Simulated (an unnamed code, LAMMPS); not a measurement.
## A ladder of settings on liquid dimethyl carbonate at 300 K (108 atoms)

One fixed geometry of liquid dimethyl carbonate at 300 K (108 atoms) is solved on a ladder of settings. A setting counts as converged where the r.m.s. difference of forces stays under 1 % of the r.m.s. force.

Main program and level: unnamed code; Kohn-Sham DFT, PBE+D4, PAW (set soft_2), plane waves.

### 1. Set-up

The cell holds 108 atoms: 27 C, 27 O and 54 H. Cell: a = 10.785 Å, b = 10.785 Å, c = 10.785 Å, α = 90.0°, β = 90.0°, γ = 90.0°. 9 dimethyl carbonate placed at random, at 1.07 g/cm³; overlaps pushed apart, then 10 ps at 400 K with MMFF94 bonds, angles, torsions, charges and radii (Halgren, J. Comput. Chem. 17, 490 (1996)) in harmonic and 12-6 forms. Snapshot after 20 ps at 300 K and fixed volume.

Before any run, some limits are plain. The network of contacts between molecules at the start is that of the classical potential that made the cell, and needn't be the one that DFT or experiment would give. The density was typed from a rule of thumb and may lie off the real one at this temperature. Only the Γ point is sampled in the main run, in a cell whose shortest periodic width is 11 Å.

### 2. The classical run that made the cell

A classical potential makes the cell.

This step: classical MD, MMFF94 bonds, angles, torsions, charges and radii (Halgren, J. Comput. Chem. 17, 490 (1996)) in harmonic and 12-6 forms (LAMMPS 22 Jul 2025 - Update 4).

in.lmp

```
# liquid dimethyl carbonate
units real
atom_style full
boundary p p p
bond_style harmonic
angle_style harmonic
dihedral_style opls
improper_style harmonic
special_bonds lj 0 0 0.5 coul 0 0 0.75
read_data data.lmp
neigh_modify delay 0 every 1 check yes one 4000
comm_modify cutoff 12.0
timestep 0.5
thermo_style custom step time temp pe press density
thermo_modify norm yes
# push overlapping molecules apart
pair_style soft 2.6
pair_coeff * * 0.0
variable a equal ramp(1,60)
fix ad all adapt 1 pair soft a * * v_a
velocity all create 400 634379 mom yes dist gaussian
fix lim all nve/limit 0.03
fix lan all langevin 400 400 50 634380 zero yes
thermo 1000
run 3000 post no
unfix ad
pair_style lj/cut/coul/long 9.0
pair_modify mix arithmetic tail yes
pair_coeff 1 1 0.0678 3.3680   # C
pair_coeff 2 2 0.0763 3.0430   # O
pair_coeff 3 3 0.0678 3.4070   # C
pair_coeff 4 4 0.0763 2.9870   # O
pair_coeff 5 5 0.0216 2.5400   # H
kspace_style pppm 1.0e-4
# [... 17 lines left out ...]
compute msd all msd com yes
thermo 5000
fix md all nvt temp 300 300 100
run 20000 post no
print "== T300: mean square displacement over the hold $(c_msd[4]:%.2f) A^2"
unfix md
uncompute msd
write_dump all custom T300.dump id type xs ys zs modify sort id
```

Command:

```sh
$ lmp -in in.lmp -log none -nocite
```

Numbers of over 12 decimals in the logs are rounded to 6 here.

The log of the run:

```text
LAMMPS (22 Jul 2025 - Update 4)
Reading data file ...
  orthogonal box = (0 0 0) to (10.78542 10.78542 10.78542)
  108 atoms
  orthogonal box = (0 0 0) to (10.78542 10.78542 10.78542)
  99 bonds
  153 angles
  90 dihedrals
  9 impropers
   Step          Time           Temp          PotEng         Press         Density
         0   0              400            0.62287685     3558.5451      1.0729985
      1000   500            411.99047      1.5138127      8793.989       1.0729985
      2000   1000           383.34756      1.3679465     -731.62857      1.0729985
      3000   1500           395.6444       1.279837       10456.015      1.0729985
PPPM initialization ...
  G vector (1/distance) = 0.29006204
  grid = 6 6 6
  estimated relative force accuracy = 4.066446e-05
   Step          Time           Temp          PotEng         Press         Density
[... 14 lines left out ...]
      2000   1000           416.23377     -2.7253304      5026.618       1.0729985
   Step          Time           Temp          PotEng         Press         Density
      2000   1000           416.23377     -2.7253304      5026.618       1.0729985
[... 5 lines left out ...]
   Step          Time           Temp          PotEng         Press         Density
[... 4 lines left out ...]
   Step          Time           Temp          PotEng         Press         Density
[... 2 lines left out ...]
     25000   24000          287.75691     -2.7855255      562.95869      1.0729985
     30000   29000          325.05445     -2.8380874      454.10697      1.0729985
     35000   34000          277.84713     -2.8603966     -1323.6398      1.0729985
     37000   36000          290.44496     -2.9303948      4520.4581      1.0729985
== T300: mean square displacement over the hold 21.34 A^2
```

The input also reads data.lmp (atoms, bonds and types; not printed here).

### 3. Plane-wave single point

This run is the reference for what follows, at a cutoff of 420 eV.

input.yaml

```yaml
crystal:
  lattice:
    - [10.78542, 0.0, 0.0]
    - [0.0, 10.78542, 0.0]
    - [0.0, 0.0, 10.78542]
  atoms:
    - { symbol: C, position: [0.97338, 0.35724, 0.77519] }
    - { symbol: O, position: [0.94993, 0.48517, 0.75122] }
    - { symbol: C, position: [0.83024, 0.5188, 0.76468] }
    - { symbol: O, position: [0.74613, 0.45263, 0.80293] }
    - { symbol: O, position: [0.81663, 0.63644, 0.71812] }
    - { symbol: C, position: [0.69609, 0.68451, 0.7369] }
    - { symbol: H, position: [0.06927, 0.33747, 0.7373] }
    - { symbol: H, position: [0.97275, 0.33784, 0.87413] }
    - { symbol: H, position: [0.90391, 0.30517, 0.73254] }
    - { symbol: H, position: [0.63535, 0.63768, 0.67607] }
    - { symbol: H, position: [0.66884, 0.65892, 0.83165] }
    - { symbol: H, position: [0.70165, 0.78435, 0.71753] }
    - { symbol: C, position: [0.67361, 0.81329, 0.31484] }
    - { symbol: O, position: [0.79223, 0.87548, 0.33197] }
    - { symbol: C, position: [0.80398, 0.96939, 0.41624] }
    - { symbol: O, position: [0.7195, 0.0265, 0.46439] }
    - { symbol: O, position: [0.92202, 0.97398, 0.45894] }
    - { symbol: C, position: [0.93781, 0.04187, 0.56845] }
    - { symbol: H, position: [0.68596, 0.7284, 0.25836] }
    - { symbol: H, position: [0.62911, 0.7768, 0.40115] }
    - { symbol: H, position: [0.61705, 0.88886, 0.26395] }
    - { symbol: H, position: [0.0362, 0.0347, 0.59021] }
    - { symbol: H, position: [0.91178, 0.14176, 0.55624] }
    - { symbol: H, position: [0.88389, 0.00437, 0.6476] }
    - { symbol: C, position: [0.0586, 0.76711, 0.91917] }
    - { symbol: O, position: [0.93545, 0.76124, 0.97444] }
    - { symbol: C, position: [0.92083, 0.648, 0.01766] }
    - { symbol: O, position: [0.00344, 0.57081, 0.02416] }
    - { symbol: O, position: [0.79864, 0.63144, 0.02652] }
    - { symbol: C, position: [0.76675, 0.51868, 0.08271] }
    - { symbol: H, position: [0.05989, 0.71587, 0.83717] }
    - { symbol: H, position: [0.0787, 0.86432, 0.8917] }
    - { symbol: H, position: [0.12937, 0.73218, 0.9824] }
    - { symbol: H, position: [0.78286, 0.52953, 0.18671] }
    - { symbol: H, position: [0.67275, 0.49934, 0.06629] }
    - { symbol: H, position: [0.81799, 0.4369, 0.04315] }
    - { symbol: C, position: [0.37092, 0.86947, 0.54667] }
    - { symbol: O, position: [0.45472, 0.84234, 0.64125] }
    - { symbol: C, position: [0.39518, 0.80999, 0.74872] }
    - { symbol: O, position: [0.28309, 0.80261, 0.76698] }
    - { symbol: O, position: [0.48859, 0.78147, 0.83] }
    - { symbol: C, position: [0.43943, 0.73656, 0.94501] }
    - { symbol: H, position: [0.4216, 0.89544, 0.46131] }
    - { symbol: H, position: [0.30797, 0.7931, 0.51845] }
    - { symbol: H, position: [0.31176, 0.95234, 0.5734] }
    - { symbol: H, position: [0.51195, 0.71403, 0.00607] }
    - { symbol: H, position: [0.37336, 0.79815, 0.9835] }
    - { symbol: H, position: [0.38401, 0.64628, 0.93639] }
    - { symbol: C, position: [0.96553, 0.12765, 0.17193] }
    - { symbol: O, position: [0.83857, 0.0925, 0.16806] }
    - { symbol: C, position: [0.81374, 0.03843, 0.05873] }
    - { symbol: O, position: [0.88162, 0.02793, 0.97128] }
    - { symbol: O, position: [0.68948, 0.00695, 0.05133] }
    - { symbol: C, position: [0.65649, 0.97132, 0.9318] }
    - { symbol: H, position: [0.03173, 0.04987, 0.18876] }
    - { symbol: H, position: [0.98932, 0.18074, 0.08944] }
    - { symbol: H, position: [0.97106, 0.18025, 0.2561] }
    - { symbol: H, position: [0.55405, 0.98362, 0.93097] }
    - { symbol: H, position: [0.70111, 0.0334, 0.86648] }
    - { symbol: H, position: [0.69713, 0.87668, 0.91478] }
    - { symbol: C, position: [0.46778, 0.52628, 0.28541] }
    - { symbol: O, position: [0.34246, 0.56036, 0.26656] }
    - { symbol: C, position: [0.3334, 0.68349, 0.2445] }
    - { symbol: O, position: [0.41609, 0.75262, 0.22257] }
    - { symbol: O, position: [0.21516, 0.71577, 0.25364] }
    - { symbol: C, position: [0.18922, 0.83943, 0.20952] }
    - { symbol: H, position: [0.47548, 0.44372, 0.34511] }
    - { symbol: H, position: [0.4992, 0.48829, 0.19224] }
    - { symbol: H, position: [0.53118, 0.59892, 0.31125] }
    - { symbol: H, position: [0.25292, 0.87265, 0.13534] }
    - { symbol: H, position: [0.0898, 0.84599, 0.17829] }
    - { symbol: H, position: [0.18584, 0.8954, 0.29324] }
    - { symbol: C, position: [0.49683, 0.15679, 0.23722] }
    - { symbol: O, position: [0.4955, 0.2159, 0.35526] }
    - { symbol: C, position: [0.38144, 0.21423, 0.40847] }
    - { symbol: O, position: [0.289, 0.17695, 0.35741] }
    - { symbol: O, position: [0.39458, 0.28357, 0.51127] }
    - { symbol: C, position: [0.28498, 0.34754, 0.54942] }
    [... 24 atom lines left out ...]
    - { symbol: H, position: [0.31044, 0.36092, 0.09856] }
    - { symbol: H, position: [0.23036, 0.46722, 0.00164] }
    - { symbol: H, position: [0.15516, 0.33452, 0.0749] }
    - { symbol: H, position: [0.59785, 0.24329, 0.85635] }
    - { symbol: H, position: [0.56525, 0.16137, 0.71764] }
    - { symbol: H, position: [0.54126, 0.32462, 0.71095] }
kpoints:
  mp_grid: { grid: [1, 1, 1] }
hamiltonian:
  xc: pbe
  dispersion: d4
scf:
  occupations: { method: fixed }
output:
  forces: true
  stress: true
  populations: true
  dos:
    method: { smearing: { sigma: 0.15 } }
    de: 0.1
    projected: { site_lists: { C: [C], H: [H], O: [O] } }
  eigenvalues: true
  write_density: true
  write_potential: true
  volumetric_format: npy
```

Command:

```sh
$ dft run input.yaml --threads 4 --pin off --max-ram 8192MiB --backend cpu --events-out ev --progress --plain --runs-dir out
```

The log of the run:

```text
Engine: dft, aarch64-unknown-linux-gnu
Pseudopotentials: kind: paw
Pseudopotential: C, paw, valence charge 4, recommended cutoff 420 eV (normal), C.paw
Pseudopotential: O, paw, valence charge 6, recommended cutoff 420 eV (normal), O.paw
Pseudopotential: H, paw, valence charge 1, recommended cutoff 420 eV (normal), H.paw
[... 5 lines on functional and potentials left out ...]
Crystal: 108 atoms, lattice volume = 1254.617 Å³
Basis set: ecut = 420 eV, 24405 PW (Γ), exchange–correlation on 150×150×150 points (8 copies of the dense FFT grid, shifted against one another)
Bands: 270, of which v1, the nominal top of the filled ones, is band 162 counted from 1 (161 counted from 0)
Symmetry: 1 space group operations
Space group: P1 (ITA 1), of the structure as read, at distance tolerance 1.1e-4 Å
k-points: 1
[... 7 lines on functional and potentials left out ...]
Initial density: superposition of atomic densities (neutral atoms: chi_scale 0, normalization atom), corrected by the library's trained network
Initial wavefunctions: pseudopotential atomic-orbital guess
Functional: x = pbe(κ = 0.804, μ = 0.219515), c = pbe(β = 0.066725)
SCF iter   1: F=—  HF=-22946.467604 eV  |F-HF|=—  |Δ(HF+E_count)|=         —  Δρ=4.43e-3  dr2=2.37e-1  ethr=1.77e-3  ⟨swp⟩=5.0  Hψ=940  notcnv=0  defer=104
preconditioner: auto → Resta (q_TF=auto, 2.177 Å⁻¹)  ε∞=2.3  [insulator: Δε(μ)=5.493 eV  Ē_g=16.836 eV  n_scr=202 (ndim 8)  ℏωp=18.9 eV  f_vac=0.304  ε∞_Penn≈2.3]
SCF iter   2: F=—  HF=-22946.437705 eV  |F-HF|=—  |Δ(HF+E_count)|=   2.99e-2  Δρ=2.12e-3  dr2=5.64e-2  ethr=7.33e-5  ⟨swp⟩=2.0  Hψ=398  notcnv=0  defer=106
SCF iter   3: F=—  HF=-22946.443695 eV  |F-HF|=—  |Δ(HF+E_count)|=   5.99e-3  Δρ=1.14e-3  dr2=1.71e-2  ethr=1.74e-5  ⟨swp⟩=3.0  Hψ=328  notcnv=0  defer=106
SCF iter   4: F=—  HF=-22946.440971 eV  |F-HF|=—  |Δ(HF+E_count)|=   2.72e-3  Δρ=4.30e-4  dr2=2.72e-3  ethr=5.26e-6  ⟨swp⟩=2.0  Hψ=326  notcnv=0  defer=106
SCF iter   5: F=—  HF=-22946.440430 eV  |F-HF|=—  |Δ(HF+E_count)|=   5.41e-4  Δρ=1.59e-4  dr2=4.11e-4  ethr=8.41e-7  ⟨swp⟩=2.0  Hψ=326  notcnv=0  defer=106
SCF iter   6: F=—  HF=-22946.440338 eV  |F-HF|=—  |Δ(HF+E_count)|=   9.26e-5  Δρ=8.52e-5  dr2=8.25e-5  ethr=1.27e-7  ⟨swp⟩=2.0  Hψ=323  notcnv=0  defer=103
SCF iter   7: F=—  HF=-22946.438567 eV  |F-HF|=—  |Δ(HF+E_count)|=   1.77e-3  Δρ=2.29e-5  dr2=5.69e-6  ethr=2.54e-8  ⟨swp⟩=2.0  Hψ=407  notcnv=0  defer=103
SCF iter   8: F=—  HF=-22946.438569 eV  |F-HF|=—  |Δ(HF+E_count)|=   1.44e-6  Δρ=1.39e-5  dr2=2.13e-6  ethr=1.76e-9  ⟨swp⟩=2.0  Hψ=327  notcnv=0  defer=103
SCF iter   9: F=—  HF=-22946.438569 eV  |F-HF|=—  |Δ(HF+E_count)|=   2.48e-7  Δρ=3.74e-6  dr2=1.76e-7  ethr=6.58e-10  ⟨swp⟩=2.0  Hψ=327  notcnv=0  defer=103
SCF iter  10: F=-22946.438569 eV  HF=-22946.438569 eV  |F-HF|=7.44e-9  |Δ(HF+E_count)|=   1.37e-8  Δρ=1.62e-6  dr2=3.00e-8  ethr=3.09e-11  ⟨swp⟩=21.0  Hψ=2476  notcnv=0
SCF 1 converged in 10 iterations: F = -22946.438569 eV  dr2 = 3.00e-8
  greatest PAW one-centre occupation: 0.880 electrons in one spin orbital (limit 2), on the O atom at site 63 (counted from 0), in its partial waves of l = 0
WARN: The input density's exchange-correlation potential varies sharply where the density is thin. Do not read a vacuum level from v_tot or v_xc, or from such a field of the output density. On a cell that repeats whose density bears no net charge and no dipole along the vacuum's axis use v_es (v_loc + v_h of the components); [...]
SCF converged after 10 iterations
Free energy (F): -22946.438569 eV
Harris-Foulkes:  -22946.438569 eV  (|F-HF|=7.44e-9)
Internal energy: -22946.438569 eV  (E = F + TS)
E sigma→0 (E₀):  -22946.438569 eV
Fermi energy:    -1.757621 eV
--- Per-component energies (eV) ---
  E_band       = -2980.170200
  E_kinetic    = 7931.073247
  E_local      = -29736.080523  (includes V_loc(G=0)·N_el)
  E_nonlocal   = 2124.958404
  E_hartree    = 11316.002058
  E_xc         = -3748.632066
  E_vxc        = -4737.792121  (∫ρ·V_xc dr)
  E_paw        = -6987.523030  (= ΣΔE_a)
  E_vpaw       = -1194.324733  (= ΣTr[D̂ρ^β])
  E_aug_tail   = -0.007865  (compensation charges beyond the density's cutoff)
  E_ewald      = -3841.622596
  E_disp       = -4.606198  (pairwise vdW)
  E_smearing   = -0.000000  (= −TS)
  E_closure    = -0.000000  (closes the sum)
  Σ components = -22946.438569   (vs F -22946.438569, Δ=0.00e0)
--- Forces (eV/Å), atoms counted from 1 ---
  atom   1  C      2.14809111     0.58533742     0.40552498
  atom   2  O     -0.35644753     0.70210069     0.26791697
  atom   3  C     -0.17724514    -0.01745654    -0.65763723
  atom   4  O      0.56879858     0.50552921    -0.15405738
  atom   5  O      1.40784913    -1.24192920     0.48188989
  atom   6  C      0.43799396     0.28905507     1.03017547
  atom   7  H     -1.10369633     0.19067038     0.33260726
  atom   8  H      0.05888508     0.04969807     0.37807717
  atom   9  H     -1.12783347    -1.26437858    -0.91336496
  atom  10  H     -1.12269136    -0.39386486    -1.03958580
  atom  11  H     -0.08948726     0.56340002    -0.13052793
  atom  12  H     -0.13753573    -0.27185598     0.17716812
  atom  13  C     -1.09823877     1.73440422    -0.67234325
  atom  14  O      1.16320533    -0.28679776     0.61860038
[...]
atom 107  H     -0.00767876    -0.53982362    -0.51431204
  atom 108  H      0.00078004    -0.71156943     0.93543537
  max |Σ_I F_I| component: 1.33e-4 eV/Å
--- Stress (GPa, compression-positive) ---
        1.099677       0.319166      -0.181359
        0.319164       0.046592       0.829424
       -0.181358       0.829423       1.486956
  P = ⅓ Tr σ = 0.8777 GPa (8.777 kbar)
--- Band table (eV) ---
  k-point 0: bands = ["-24.4664", "-24.1951", "-24.1803", "-24.1483", [... 254 levels ...], "10.1600", "10.2071", "10.2458", "10.3118", "10.3313", "10.4311", "10.4697", "10.5533", "10.6222", "10.6406", "10.6898", "10.7476"]
--- Löwdin populations: 108 sites ---
  site symbol       q [e]
     0      C      4.2150
     1      O      6.2514
     2      C      3.3268
[...]
107      H      0.8169
  spilling = 0.013871 (of n_electrons = 324.000000)
```

Wall time 13 s (4 threads of Arm Neoverse V2, shared host); peak memory 1.3 GiB.

The program notes that the exchange-correlation potential is rough where the density is thin.

Read from the output:

| Item | Value |
| --- | --- |
| free energy | -22946.4386 eV |
| free energy per atom | -212.4670 eV/atom |
| SCF cycles | 10 |
| pressure | 0.8777 GPa |
| r.m.s. force component | 0.8703 eV/Å |
| longest force | 3.781 eV/Å |
| Fermi energy | -1.758 eV |
| gap (highest filled to lowest empty level) | 5.263 eV |
| spilling of the projection | 0.01387 |

The r.m.s. force component of 0.87 eV/Å and the pressure of 0.88 GPa set the scale for the differences below.

### 4. K-mesh 2×2×2

Large cells are often run on few k-points; this run checks whether the reference had enough.

input.yaml, the sections that differ from step 3:

```yaml
kpoints:
  mp_grid: { grid: [2, 2, 2] }
output:
  forces: true
  stress: true
  populations: intrinsic
  dos:
    method: { smearing: { sigma: 0.1 } }
    de: 0.1
    projected: { site_lists: { C: [C], H: [H], O: [O] } }
  eigenvalues: true
# crystal, hamiltonian, scf: as in step 3
```

The log of the run:

```text
[...]
Crystal: 108 atoms, lattice volume = 1254.617 Å³
Basis set: ecut = 420 eV, 24405 PW (Γ), exchange–correlation on 150×150×150 points (8 copies of the dense FFT grid, shifted against one another)
Bands: 270, of which v1, the nominal top of the filled ones, is band 162 counted from 1 (161 counted from 0)
Symmetry: 1 space group operations
[...]
k-points: 8
[...]
SCF iter   1: F=—  HF=-22946.484261 eV  |F-HF|=—  |Δ(HF+E_count)|=         —  Δρ=4.43e-3  dr2=2.38e-1  ethr=1.77e-3  ⟨swp⟩=5.0  Hψ=7504  notcnv=0  defer=836
[...]
SCF iter   9: F=—  HF=-22946.455046 eV  |F-HF|=—  |Δ(HF+E_count)|=   2.41e-7  Δρ=3.76e-6  dr2=1.77e-7  ethr=6.52e-10  ⟨swp⟩=2.0  Hψ=2635  notcnv=0  defer=825
SCF iter  10: F=-22946.455046 eV  HF=-22946.455046 eV  |F-HF|=7.43e-9  |Δ(HF+E_count)|=   1.38e-8  Δρ=1.62e-6  dr2=2.99e-8  ethr=3.09e-11  ⟨swp⟩=16.1  Hψ=14718  notcnv=0
SCF 1 converged in 10 iterations: F = -22946.455046 eV  dr2 = 2.99e-8
[...]
SCF converged after 10 iterations
Free energy (F): -22946.455046 eV
[...]
Internal energy: -22946.455046 eV  (E = F + TS)
E sigma→0 (E₀):  -22946.455046 eV
Fermi energy:    -1.757773 eV
[...]
Σ components = -22946.455046   (vs F -22946.455046, Δ=0.00e0)
--- Forces (eV/Å), atoms counted from 1 ---
  atom   1  C      2.14762631     0.58326131     0.40642433
  atom   2  O     -0.35782625     0.70462867     0.26796238
  atom   3  C     -0.17372842    -0.01782043    -0.66204160
  atom   4  O      0.56693718     0.50390087    -0.15331505
[...]
atom 108  H      0.00115509    -0.71189126     0.93550519
  max |Σ_I F_I| component: 1.37e-4 eV/Å
--- Stress (GPa, compression-positive) ---
        1.097873       0.319648      -0.182133
        0.319646       0.047845       0.829864
       -0.182132       0.829863       1.489423
  P = ⅓ Tr σ = 0.8784 GPa (8.784 kbar)
--- Band table (eV; the first three rows and the last of 8) ---
[...]
--- intrinsic populations: 108 sites ---
  site symbol       q [e]
     0      C      4.2997
     1      O      6.3099
     2      C      3.3702
[...]
107      H      0.8309
  spilling = -0.000000 (of n_electrons = 324.000000)
```

Run time: 93 s. Hardware: 4 threads; peak memory 6.6 GiB; 6.1 min of CPU time.

Forces differ from the reference by 1.2 meV/Å r.m.s., 0.14 % of their size, well within a tolerance of 1 %; the energy by -0.15 meV/atom. It took 93 s and 10 cycles; the reference's time can't be set against it, since the two runs asked for unlike analyses.

(Continued in part 2 of 4.)

[Logs are printed without paths, hosts, clocks, repeated set-up lines and the standing remarks that a program may print on its own settings, such as how far it seeks lower states.]

[Hosts, paths, dates, database ids (printed as entryN), source tags and the programs' standing remarks are cut or masked in the printed files.]

[The MMFF94 radii named for the starting cell were scaled by 0.96; in molecules described by MMFF94, hydrogen bound to N, O or S took a small fixed 12-6 site in their place.]
